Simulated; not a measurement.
ZnS (F-43m): refractive index against wavelength

The refractive index of ZnS (F-43m) below the direct gap (2.11 eV on the mesh) is read from one computed spectrum, n = √(Re ε).

Cell: a, b, c = 3.821, 3.821, 3.821 Å (primitive vectors), 2 atoms.

Method: PBE, independent particles, k-mesh 8×8×8 with interpolation inside its cells, Gaussian parameter 0.1 eV.

Launch of the response step: `dft run input.yaml --threads 4 --pin off --max-ram 8192MiB --backend cpu --events-out ev --progress --plain --runs-dir out`. The run took 7 s, on 4 threads of Intel(R) Xeon(R) Processor @ 2.50GHz (Skylake/Cascade Lake) (shared host).

```
wavelength (nm)  photon energy E (eV)       n
           3000                 0.413  2.5169
           2000                 0.620  2.5247
           1550                 0.800  2.5343
           1310                 0.946  2.5441
           1064                 1.165       ?
            850                 1.459  2.5972
```

In the single-oscillator model n² − 1 = E₀E_d/(E₀² − E²), so 1/(n² − 1) = E₀/E_d − E²/(E₀E_d) is linear in E².

Working, on the rows shown:

| x = E² (eV²) | y = 1/(n² − 1) |
| --- | --- |
| 0.170801 | 0.187449 |
| 0.384302 | 0.186077 |
| 0.639837 | 0.184411 |
| 0.895757 | 0.182734 |
| 2.12762 | 0.174051 |

Means: x̄ = 0.84366, ȳ = 0.18294. Σ(x − x̄)(y − ȳ) = -0.0162, Σ(x − x̄)² = 2.357. Slope = -0.0162 / 2.357 = -0.006874; intercept = ȳ − slope · x̄ = 0.18874. Turned back into n, the line misses the rows shown by at most 0.00087.

Problem. Fill in the last column of the withheld row.

Solution. At x = 1.3578 the line gives y = 0.17941, that is 2.5639. The run gave 2.5629, so the interpolation is off by 0.001, 1.3 % of the range in the table.

Refitted with all rows, the slope is -0.006845 and the intercept 0.18875. These give E₀ = √(intercept/−slope) = 5.25 eV and E_d = E₀/intercept = 27.8 eV; E₀ is 2.5 times the direct gap. The electronic limit at long wavelengths, without lattice vibrations, is n = √(1 + 1/intercept) = 2.510. The cell comes from an older database entry, whose edges can be off by a per cent or so. Excitons are left out and so are local fields; PBE gaps are as a rule too small.

[Logs are printed without paths, hosts, clocks, repeated set-up lines and the standing remarks that a program may print on its own settings, such as how far it seeks lower states.]
